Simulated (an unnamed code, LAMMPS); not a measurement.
# Amorphous carbon (160 atoms): a short ab initio trajectory

How do the atoms of amorphous carbon (160 atoms) move, and what local order do they keep?

Program: the unnamed code. Level of theory: Kohn-Sham DFT, PBE, PAW (set soft_2), plane waves. Results are calculated unless marked as measured.

**1. The starting structure**

The cell holds 160 atoms: 160 C. Cell: a = 10.861 Å, b = 10.861 Å, c = 10.861 Å, α = 90.0°, β = 90.0°, γ = 90.0°. 160 atoms (160 C) placed at random at 2.49 g/cm³, melted at 5500 K for 10 ps at fixed volume with the LCBOP (Los and Fasolino, Phys. Rev. B 68, 024107 (2003)). Quenched from 5500 K to 700 K at 500 K/ps and fixed volume, held 5 ps.

Limits known from the start: The quench rate of 500 K/ps is many orders above laboratory rates, so the cell is likely richer in defects and strain than a real sample. The starting topology of bonds comes from the classical model. The Brillouin zone is sampled at Γ only, in a cell whose shortest periodic width is 11 Å.

**2. Making the structure**

A classical potential supplies the starting structure, since it reaches far longer times than DFT.

This step: classical MD, LCBOP (Los and Fasolino, Phys. Rev. B 68, 024107 (2003)) (LAMMPS 22 Jul 2025 - Update 4).

Contents of in.lmp:

```
# melt-quench of C160
units metal
atom_style atomic
boundary p p p
region box block 0 10.8607 0 10.8607 0 10.8607
create_box 1 box
mass 1 12.0110   # C
create_atoms 1 random 160 571162 NULL overlap 1.44 maxtry 2000
pair_style lcbop
pair_coeff * * C.lcbop C
neigh_modify delay 0 every 1 check yes
thermo_style custom step time temp pe press density
thermo_modify norm yes
timestep 0.0005
thermo 100
min_style cg
minimize 1e-4 1e-4 200 2000
reset_timestep 0
velocity all create 5500 571163 mom yes dist gaussian
fix lim all nve/limit 0.05
fix lan all langevin 5500 5500 0.05 571164 zero yes
thermo 500
run 1000 post no
unfix lim
unfix lan
thermo 3333
fix md all nvt temp 5500 5500 0.05
run 20000 post no
unfix md
thermo 1920
fix md all nvt temp 5500 700 0.05
run 19200 post no
unfix md
thermo 5000
fix md all nvt temp 700 700 0.05
run 10000 post no
unfix md
write_dump all custom glass.dump id type xs ys zs modify sort id
```

Command:

```
lmp -in in.lmp -log none -nocite
```

Numbers of over 12 decimals in the logs are rounded to 6 here.

Log:

```text
LAMMPS (22 Jul 2025 - Update 4)
Created orthogonal box = (0 0 0) to (10.8607 10.8607 10.8607)
Created 160 atoms
   Step          Time           Temp          PotEng         Press         Density
         0   0              0             -1.8644804      237370.1       2.4910059
        65   0.0325         0             -6.018539       54463.904      2.4910059
Minimization stats:
  Stopping criterion = linesearch alpha is zero
  Energy initial, next-to-last, final =
      -1.8644803845078  -6.01853901225441  -6.01853901225441
  Force two-norm initial, final = 171.084 4.2590364
[... 14 lines left out ...]
[... 1 line left out ...]
   Step          Time           Temp          PotEng         Press         Density
[... 12 lines left out ...]
   Step          Time           Temp          PotEng         Press         Density
     40200   20.1           738.59087     -6.9576181     -39195.528      2.4910059
     45000   22.5           683.8425      -6.9496283     -37268.134      2.4910059
     50000   25             683.83566     -6.9553178     -30561.532      2.4910059
     50200   25.1           641.5297      -6.9518019     -41909.302      2.4910059
```

**3. Dynamics started at 600 K**

A Nosé–Hoover thermostat steers the temperature while disturbing the dynamics little. The time step is 1.0 fs.

Contents of input.yaml:

```yaml
crystal:
  lattice:
    - [10.8607, 0.0, 0.0]
    - [0.0, 10.8607, 0.0]
    - [0.0, 0.0, 10.8607]
  atoms:
    - { symbol: C, position: [0.70902, 0.62782, 0.19501] }
    - { symbol: C, position: [0.85091, 0.07096, 0.8016] }
    - { symbol: C, position: [0.16584, 0.11367, 0.89488] }
    - { symbol: C, position: [0.6071, 0.2645, 0.46702] }
    - { symbol: C, position: [0.16489, 0.24008, 0.68807] }
    - { symbol: C, position: [0.38213, 0.8528, 0.02996] }
    - { symbol: C, position: [0.57717, 0.60311, 0.6407] }
    - { symbol: C, position: [0.24625, 0.74426, 0.2599] }
    - { symbol: C, position: [0.4506, 0.66724, 0.29589] }
    - { symbol: C, position: [0.15617, 0.08051, 0.13998] }
    - { symbol: C, position: [0.45347, 0.60726, 0.67151] }
    - { symbol: C, position: [0.59809, 0.12511, 0.94472] }
    - { symbol: C, position: [0.7392, 0.96645, 0.56232] }
    - { symbol: C, position: [0.61041, 0.77237, 0.49442] }
    - { symbol: C, position: [0.67102, 0.90606, 0.0265] }
    - { symbol: C, position: [0.94572, 0.55635, 0.75667] }
    - { symbol: C, position: [0.96013, 0.06393, 0.56124] }
    - { symbol: C, position: [0.8038, 0.08023, 0.38244] }
    - { symbol: C, position: [0.78437, 0.33962, 0.79117] }
    - { symbol: C, position: [0.12277, 0.4436, 0.58266] }
    - { symbol: C, position: [0.40213, 0.80631, 0.5434] }
    - { symbol: C, position: [0.9237, 0.97272, 0.76497] }
    - { symbol: C, position: [0.46893, 0.75717, 0.98036] }
    - { symbol: C, position: [0.47198, 0.98378, 0.7505] }
    - { symbol: C, position: [0.14891, 0.16139, 0.48476] }
    - { symbol: C, position: [0.51142, 0.35882, 0.01802] }
    - { symbol: C, position: [0.18084, 0.32274, 0.24028] }
    - { symbol: C, position: [0.3389, 0.0078, 0.7627] }
    - { symbol: C, position: [0.55742, 0.29326, 0.12887] }
    - { symbol: C, position: [0.54216, 0.0473, 0.65602] }
    - { symbol: C, position: [0.84474, 0.97925, 0.1648] }
    - { symbol: C, position: [0.5981, 0.64021, 0.51395] }
    [... 122 atom lines left out ...]
    - { symbol: C, position: [0.37463, 0.31534, 0.96621] }
    - { symbol: C, position: [0.66435, 0.37042, 0.83858] }
    - { symbol: C, position: [0.25385, 0.84168, 0.0002] }
    - { symbol: C, position: [0.21018, 0.11703, 0.3804] }
    - { symbol: C, position: [0.81278, 0.2892, 0.55544] }
    - { symbol: C, position: [0.26178, 0.95764, 0.65563] }
kpoints:
  mp_grid: { grid: [1, 1, 1] }
hamiltonian:
  xc: pbe
scf:
  occupations: { method: fermi_dirac, width: 0.025 }
output:
  forces: true
  stress: true
md:
  timestep: 1.0
  n_steps: 104
  ensemble: nvt_nose_hoover
  temperature: 600
  initial_velocities: maxwell_boltzmann
  seed: 931
```

Command:

```
dft run input.yaml --threads 4 --pin off --max-ram 8192MiB --backend cpu --events-out ev --progress --plain --runs-dir out
```

Log:

```text
Warning: md: disabling space-group detection — thermal motion breaks the input geometry's symmetry, so no spatial operation reduces the k-mesh or symmetrises the density; time reversal is kept, so that k and −k are solved as one point where they differ and the mesh holds both, and exact exchange and, on two spinor components, a DFT+U term hold to it where the run has them: [...]
Warning: output.stress: scf.convergence.dr2_threshold = 1e-7 eV (the SCF's general default) is looser than the 1.08e-8 eV advised for a printed stress (1e-10 eV for each atom of the cell: 160, of which 108 are counted). What an SCF threshold leaves in a stress goes as its square root, and in the free energy as the threshold itself, and one threshold admits the most on a small cell: [...]
Engine: dft, aarch64-unknown-linux-gnu
Pseudopotentials: kind: paw
Pseudopotential: C, paw, valence charge 4, recommended cutoff 420 eV (normal), C.paw
Functional definition: PBE
  parameter kappa = 0.804
  parameter beta = 0.066725
  exchange = pbe_x(kappa = kappa, mu = beta*pi^2/3)
  correlation = pbe_c(beta = beta)
Crystal: 160 atoms, lattice volume = 1281.072 Å³
Basis set: ecut = 420 eV, 25173 PW (Γ), exchange–correlation on 150×150×150 points (8 copies of the dense FFT grid, shifted against one another)
Bands: 480, of which v1, the nominal top of the filled ones, is band 320 counted from 1 (319 counted from 0)
Symmetry: 1 space group operations
k-points: 1
Non-local potential: C, projectors of the file, l = 0: 2, l = 1: 2, l = 2: 1
PAW form: soft (Blöchl's): semilocal exchange-correlation on the pseudo side does not see the compensation charge
PAW one-centre angular grid: C, 110 points (default); XC on 64 Gauss nodes
Initial density: superposition of atomic densities (neutral atoms: chi_scale 0, normalization atom), corrected by the library's trained network
Initial wavefunctions: pseudopotential atomic-orbital guess
Functional: x = pbe(κ = 0.804, μ = 0.219515), c = pbe(β = 0.066725)
SCF iter   1: F=—  HF=-39988.634694 eV  |F-HF|=—  |Δ(HF+E_count)|=         —  Δρ=1.61e-2  dr2=8.65e0  ethr=1.77e-3  ⟨swp⟩=6.0  Hψ=2092  notcnv=0  defer=77
preconditioner: auto → Kerker (q_TF=auto, 2.430 Å⁻¹)  [metal: Δε(μ)=0.040 eV  Ē_g=14.235 eV  σ=0.025 eV  W_gap=0.37  n_scr=304 (ndim 8)  ℏωp=26.2 eV  f_vac=0.008  D(μ)=43.43/eV (n_scr^D=340)]
SCF iter   2: F=—  HF=-39988.097392 eV  |F-HF|=—  |Δ(HF+E_count)|=   5.37e-1  Δρ=8.50e-3  dr2=3.33e0  ethr=1.35e-3  ⟨swp⟩=1.0  Hψ=552  notcnv=0  defer=81
SCF iter   3: F=—  HF=-39987.794008 eV  |F-HF|=—  |Δ(HF+E_count)|=   3.03e-1  Δρ=2.13e-3  dr2=1.68e-1  ethr=5.21e-4  ⟨swp⟩=2.0  Hψ=380  notcnv=0  defer=103
SCF iter   4: F=—  HF=-39987.789713 eV  |F-HF|=—  |Δ(HF+E_count)|=   4.30e-3  Δρ=8.10e-4  dr2=1.83e-2  ethr=2.63e-5  ⟨swp⟩=3.0  Hψ=630  notcnv=0  defer=137
SCF iter   5: F=—  HF=-39987.789249 eV  |F-HF|=—  |Δ(HF+E_count)|=   4.64e-4  Δρ=2.43e-4  dr2=3.63e-3  ethr=2.86e-6  ⟨swp⟩=2.0  Hψ=344  notcnv=0  defer=137
SCF iter   6: F=—  HF=-39987.789326 eV  |F-HF|=—  |Δ(HF+E_count)|=   7.67e-5  Δρ=9.57e-5  dr2=3.89e-4  ethr=5.67e-7  ⟨swp⟩=3.0  Hψ=644  notcnv=0  defer=137
SCF iter   7: F=—  HF=-39987.789433 eV  |F-HF|=—  |Δ(HF+E_count)|=   1.08e-4  Δρ=3.26e-5  dr2=5.66e-5  ethr=6.08e-8  ⟨swp⟩=2.0  Hψ=419  notcnv=0  defer=137
SCF iter   8: F=—  HF=-39987.787102 eV  |F-HF|=—  |Δ(HF+E_count)|=   2.33e-3  Δρ=1.33e-5  dr2=7.04e-6  ethr=8.84e-9  ⟨swp⟩=3.0  Hψ=878  notcnv=0  defer=137
SCF iter   9: F=—  HF=-39987.787104 eV  |F-HF|=—  |Δ(HF+E_count)|=   1.74e-6  Δρ=4.72e-6  dr2=8.94e-7  ethr=1.10e-9  ⟨swp⟩=3.0  Hψ=745  notcnv=0  defer=137
SCF iter  10: F=—  HF=-39987.787104 eV  |F-HF|=—  |Δ(HF+E_count)|=   2.97e-7  Δρ=1.79e-6  dr2=1.41e-7  ethr=1.40e-10  ⟨swp⟩=2.0  Hψ=491  notcnv=0  defer=137
SCF iter  11: F=-39987.787104 eV  HF=-39987.787104 eV  |F-HF|=5.35e-9  |Δ(HF+E_count)|=   4.76e-8  Δρ=7.28e-7  dr2=2.58e-8  ethr=1.56e-11  ⟨swp⟩=3.0  Hψ=1126  notcnv=0
SCF 1 converged in 11 iterations: F = -39987.787104 eV  dr2 = 2.58e-8
  greatest PAW one-centre occupation: 0.693 electrons in one spin orbital (limit 2), on the C atom at site 81 (counted from 0), in its partial waves of l = 0
md step     0: t =     0.00 fs  T =   600.0 K  F+E_penalty+E_count = -39987.78710434 eV  E_kin = 12.331404 eV  conserved = -39975.45570044 eV  P_inst = 1.6502 GPa  (11 SCF iters)
[...]
md step     1: t =     1.00 fs  T =   609.8 K  F+E_penalty+E_count = -39987.98885205 eV  E_kin = 12.532320 eV  conserved = -39975.45652700 eV  P_inst = 1.5800 GPa  (8 SCF iters)
[...]
md step     2: t =     2.00 fs  T =   640.7 K  F+E_penalty+E_count = -39988.63224339 eV  E_kin = 13.167697 eV  conserved = -39975.46448227 eV  P_inst = 1.5272 GPa  (8 SCF iters)
md step     3: t =     3.00 fs  T =   686.9 K  F+E_penalty+E_count = -39989.59490208 eV  E_kin = 14.116703 eV  conserved = -39975.47787656 eV  P_inst = 1.5148 GPa  (8 SCF iters)
md step     4: t =     4.00 fs  T =   738.5 K  F+E_penalty+E_count = -39990.67237360 eV  E_kin = 15.178249 eV  conserved = -39975.49309488 eV  P_inst = 1.5776 GPa  (8 SCF iters)
[...]
md step    11: t =    11.00 fs  T =   762.3 K  F+E_penalty+E_count = -39991.18496267 eV  E_kin = 15.667800 eV  conserved = -39975.48144117 eV  P_inst = 4.4545 GPa  (5 SCF iters)
md step    12: t =    12.00 fs  T =   747.0 K  F+E_penalty+E_count = -39990.87170295 eV  E_kin = 15.351605 eV  conserved = -39975.47564370 eV  P_inst = 4.7272 GPa  (4 SCF iters)
md step    13: t =    13.00 fs  T =   742.9 K  F+E_penalty+E_count = -39990.79508851 eV  E_kin = 15.268125 eV  conserved = -39975.47312054 eV  P_inst = 4.8209 GPa  (4 SCF iters)
md step    14: t =    14.00 fs  T =   751.8 K  F+E_penalty+E_count = -39990.99179617 eV  E_kin = 15.452083 eV  conserved = -39975.47569811 eV  P_inst = 4.7263 GPa  (5 SCF iters)
md step    15: t =    15.00 fs  T =   771.6 K  F+E_penalty+E_count = -39991.41661709 eV  E_kin = 15.858664 eV  conserved = -39975.48275649 eV  P_inst = 4.4592 GPa  (5 SCF iters)
md step    16: t =    16.00 fs  T =   796.8 K  F+E_penalty+E_count = -39991.95445371 eV  E_kin = 16.376266 eV  conserved = -39975.49053768 eV  P_inst = 4.0557 GPa  (5 SCF iters)
md step    17: t =    17.00 fs  T =   821.3 K  F+E_penalty+E_count = -39992.47595289 eV  E_kin = 16.878996 eV  conserved = -39975.49535201 eV  P_inst = 3.5611 GPa  (5 SCF iters)
md step    18: t =    18.00 fs  T =   840.7 K  F+E_penalty+E_count = -39992.89266379 eV  E_kin = 17.278816 eV  conserved = -39975.49663554 eV  P_inst = 3.0180 GPa  (4 SCF iters)
md step    19: t =    19.00 fs  T =   853.3 K  F+E_penalty+E_count = -39993.16897329 eV  E_kin = 17.538249 eV  conserved = -39975.49619114 eV  P_inst = 2.4620 GPa  (5 SCF iters)
md step    20: t =    20.00 fs  T =   858.8 K  F+E_penalty+E_count = -39993.29892437 eV  E_kin = 17.649776 eV  conserved = -39975.49560731 eV  P_inst = 1.9213 GPa  (7 SCF iters)
md step    21: t =    21.00 fs  T =   857.1 K  F+E_penalty+E_count = -39993.28404286 eV  E_kin = 17.615113 eV  conserved = -39975.49480176 eV  P_inst = 1.4202 GPa  (4 SCF iters)
md step    22: t =    22.00 fs  T =   848.8 K  F+E_penalty+E_count = -39993.13307323 eV  E_kin = 17.444202 eV  conserved = -39975.49275552 eV  P_inst = 0.9789 GPa  (4 SCF iters)
md step    23: t =    23.00 fs  T =   835.2 K  F+E_penalty+E_count = -39992.87460187 eV  E_kin = 17.166158 eV  conserved = -39975.48916809 eV  P_inst = 0.6124 GPa  (4 SCF iters)
[...]
md step    97: t =    97.00 fs  T =   788.7 K  F+E_penalty+E_count = -39994.80413400 eV  E_kin = 16.210608 eV  conserved = -39975.49764533 eV  P_inst = 0.5463 GPa  (5 SCF iters)
md step    98: t =    98.00 fs  T =   790.5 K  F+E_penalty+E_count = -39994.87247883 eV  E_kin = 16.245998 eV  conserved = -39975.49529962 eV  P_inst = 0.4150 GPa  (6 SCF iters)
md step    99: t =    99.00 fs  T =   795.3 K  F+E_penalty+E_count = -39995.00611230 eV  E_kin = 16.345844 eV  conserved = -39975.49366724 eV  P_inst = 0.2500 GPa  (5 SCF iters)
md step   100: t =   100.00 fs  T =   804.2 K  F+E_penalty+E_count = -39995.22585937 eV  E_kin = 16.529142 eV  conserved = -39975.49437110 eV  P_inst = 0.0652 GPa  (11 SCF iters)
md step   101: t =   101.00 fs  T =   816.4 K  F+E_penalty+E_count = -39995.51635328 eV  E_kin = 16.779878 eV  conserved = -39975.49782920 eV  P_inst = -0.1192 GPa  (6 SCF iters)
md step   102: t =   102.00 fs  T =   829.2 K  F+E_penalty+E_count = -39995.82064746 eV  E_kin = 17.042042 eV  conserved = -39975.50293507 eV  P_inst = -0.2769 GPa  (6 SCF iters)
md step   103: t =   103.00 fs  T =   838.6 K  F+E_penalty+E_count = -39996.05720517 eV  E_kin = 17.236028 eV  conserved = -39975.50773200 eV  P_inst = -0.3800 GPa  (6 SCF iters)
[...]
md step   104: t =   104.00 fs  T =   841.2 K  F+E_penalty+E_count = -39996.14987422 eV  E_kin = 17.287696 eV  conserved = -39975.51037372 eV  P_inst = -0.4045 GPa  (11 SCF iters)
SCF converged after 11 iterations
Free energy (F): -39996.149874 eV
Harris-Foulkes:  -39996.149874 eV  (|F-HF|=2.67e-8)
Internal energy: -39996.053478 eV  (E = F + TS)
E sigma→0 (E₀):  -39996.101676 eV
Entropy (-TS):   -0.096396 eV (-0.602 meV/atom)
Fermi energy:    8.192557 eV
--- Per-component energies (eV) ---
  E_band       = -367.856600
  E_kinetic    = 14350.743346
  E_local      = -20362.024125  (includes V_loc(G=0)·N_el)
  E_nonlocal   = 4335.665084
  E_hartree    = 5896.465311
  E_xc         = -7625.128770
  E_vxc        = -9442.530220  (∫ρ·V_xc dr)
  E_paw        = -15858.351808  (= ΣΔE_a)
  E_vpaw       = -1042.643933  (= ΣTr[D̂ρ^β])
  E_aug_tail   = 0.001179  (compensation charges beyond the density's cutoff)
  E_ewald      = -20733.423696
  E_smearing   = -0.096396  (= −TS)
  E_closure    = 0.000000  (closes the sum)
  Σ components = -39996.149874   (vs F -39996.149874, Δ=0.00e0)
--- Forces (eV/Å), atoms counted from 1 ---
  atom   1  C     -2.20524988     0.16168015    -1.93647728
  atom   2  C      1.61123425    -1.61969453     0.86436193
  atom   3  C      1.09647319    -0.78571317    -0.73211156
  atom   4  C      0.33455664    -2.08889987     0.65445288
  atom   5  C      0.18132810     0.36805310     1.12686773
  atom   6  C     -0.17928326    -0.34517924     1.14340712
  atom   7  C     -2.04297155    -1.17160010    -2.59677805
  atom   8  C     -0.59808474     0.94856717    -2.34494727
  atom   9  C     -0.51221237     1.10667681    -0.35327438
  atom  10  C     -0.84955607    -0.46283944    -0.40351573
  atom  11  C      2.87247857    -0.53711853     0.94337072
  atom  12  C     -1.96184558     2.42629189    -1.03796162
  atom  13  C     -0.61089731     2.75663112     3.16022632
  atom  14  C      1.66396550     1.58435559     0.69445619
[...]
atom 159  C      0.29479626    -0.41238115    -1.17246588
  atom 160  C      0.21344754    -0.72790567    -0.11361257
  max |Σ_I F_I| component: 1.23e-4 eV/Å
--- Stress (GPa, compression-positive) ---
       -7.322064       4.050773       0.775293
        4.050773      -0.402385       1.274844
        0.775293       1.274845       2.159592
  P = ⅓ Tr σ = -1.8550 GPa (-18.550 kbar)
--- MD trajectory: 104 steps, t = 0.0 → 104.0 fs ---
  final state: T = 841.2 K   F+E_penalty+E_count = -39996.14987422 eV   E_kin = 17.287696 eV
  conserved energy: peak-to-peak 5.616e-2 eV (3.510e-4 eV/atom) over 104.0 fs
```

Wall time 20 min (4 threads of Arm Neoverse V2, shared host); peak memory 2 GiB.

The program notes that the SCF threshold is loose for the stress and it switched symmetry off.

Rows from the run:

| time (fs) | T (K) | potential (meV/atom) | conserved (meV/atom) |
| --- | --- | --- | --- |
| 0.0 | 600 | 0.0 | 0.00 |
| 7.0 | 829 | -29.9 | -0.34 |
| 14.0 | 752 | -20.0 | -0.12 |
| 21.0 | 857 | -34.4 | -0.24 |
| 28.0 | 767 | -23.8 | -0.18 |
| 35.0 | 783 | -27.2 | -0.22 |
| 42.0 | 767 | -26.7 | -0.15 |
| 49.0 | 835 | -37.4 | -0.28 |
| 55.0 | 752 | -28.3 | -0.18 |
| 62.0 | 777 | -33.7 | -0.26 |
| 69.0 | 798 | -38.4 | -0.29 |
| 76.0 | 764 | -35.9 | -0.30 |
| 83.0 | 721 | -31.9 | -0.18 |
| 90.0 | 816 | -45.8 | -0.29 |
| 97.0 | 789 | -43.9 | -0.26 |
| 104.0 | 841 | -52.3 | -0.34 |

Mean square displacement from the first frame to the last: C 0.086 Å².

The mean square displacement by time lag:

```
time lag (fs)  mean square displacement (Å²)
          1.0                         1.6e-4
          3.0                        0.00144
          5.0                        0.00385
          7.0                        0.00715
          9.0                         0.0110
         11.0                         0.0151
         13.0                         0.0192
         15.0                         0.0231
         18.0                         0.0284
         20.0                         0.0315
         22.0                         0.0345
         24.0                         0.0373
         26.0                         0.0402
         28.0                         0.0431
         30.0                         0.0460
         32.0                         0.0489
         35.0                         0.0530
         37.0                         0.0554
         39.0                         0.0575
         41.0                         0.0593
         43.0                         0.0607
         45.0                         0.0619
         47.0                         0.0629
         49.0                         0.0638
         52.0                         0.0651
```

Over the second half of 104 fs the temperature averages 779 K with swings of 32 K r.m.s. The conserved energy stays within 0.35 meV/atom, peak to peak. The atoms reach a mean square displacement of 0.086 Å² at the end; the farthest move is 0.83 Å. The mean temperature of 779 K lies well off the 600 K of the input, so the thermostat hasn't yet brought the run to equilibrium. The count of bonds goes from 239 in the first frame to 245 in the last, by one set of cutoffs: 1 pairs passed out of them and 7 came within. The run spans 0.10 ps, too short for its means to be equilibrium values.

(Part 1 of 2 ends here.)

[Logs are printed without paths, hosts, clocks, repeated set-up lines and the standing remarks that a program may print on its own settings, such as how far it seeks lower states.]

[Hosts, paths, dates, database ids (printed as entryN), source tags and the programs' standing remarks are cut or masked in the printed files.]
